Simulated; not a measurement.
Computed results, one entry a study. Some values are withheld and marked by numbers in brackets.

```cif
data_pro2
_symmetry_space_group_name_H-M 'Fm-3m'
_symmetry_Int_Tables_number 225
_cell_length_a 5.3810
_cell_length_b 5.3810
_cell_length_c 5.3810
_cell_angle_alpha 90.000
_cell_angle_beta 90.000
_cell_angle_gamma 90.000
_cell_volume 155.81
loop_
_atom_site_label
_atom_site_type_symbol
_atom_site_symmetry_multiplicity
_atom_site_Wyckoff_symbol
_atom_site_fract_x
_atom_site_fract_y
_atom_site_fract_z
_atom_site_occupancy
Pr1 Pr 4 a 0.00000 0.00000 0.00000 1
O1 O 8 c 0.25000 0.25000 0.75000 1
_calc_subject 'Screened interactions in PrO2 (Fm-3m)'
_calc_method 'DFT, LDA, plane waves, PAW (and 1 further level or step)'
_calc_program 'unnamed code'
_calc_settings_of_one_run 'cutoff 420 eV, 12×12×12 k-mesh, smearing width 0.08 eV, default PAW, coordination {"Pr": "cubic"}, magnetic state non-magnetic by constraint'
_calc_cost '3 runs, 13 min in all on 8 threads of Arm Neoverse V1, shared host (the runs of this entry)'
_calc_notes 'The database entry behind the starting cell differs from later determinations by our own check (0.1 to 0.3 % short, probably kX units). This run has no spin polarisation although its electron count is odd. The cell and positions come from the Crystallography Open Database and are kept as given unless a step says otherwise. Limits: no spin polarisation; no spin-orbit coupling. The bands cross the Fermi level under this constraint, which need not be the crystal’s state: magnetic order, correlation or a lattice distortion may open a gap.'
_calc_pr_f 'U 3.27 eV, U′ 2.25 eV, J 0.48 eV, bare V 24.0 eV'
_calc_pr_f_anion_p '[1]'
_calc_method 'constrained RPA on non-magnetic LDA, 6×6×6 mesh, static; search for lower states off'
```

Q: Give the missing entries.

[1] Pr f + anion p (PrO2): U 11.37 eV, U′ 10.13 eV, J 0.58 eV, bare V 26.1 eV. With the window Pr f + anion p U becomes 11.37 eV and the bare V 26.09 eV, so U/V goes from 0.14 to 0.44.

[Paths, hosts, dates, memory and timing lines, banners, echoed tables and standing remarks are left out of the program output.]

[Logs are printed without paths, hosts, clocks, repeated set-up lines and the standing remarks that a program may print on its own settings, such as how far it seeks lower states.]

[Runs of the session that timed out or met a known fault of the program may be left out.]

[Hosts, paths, dates, database ids (printed as entryN), source tags and the programs' standing remarks are cut or masked in the printed files.]
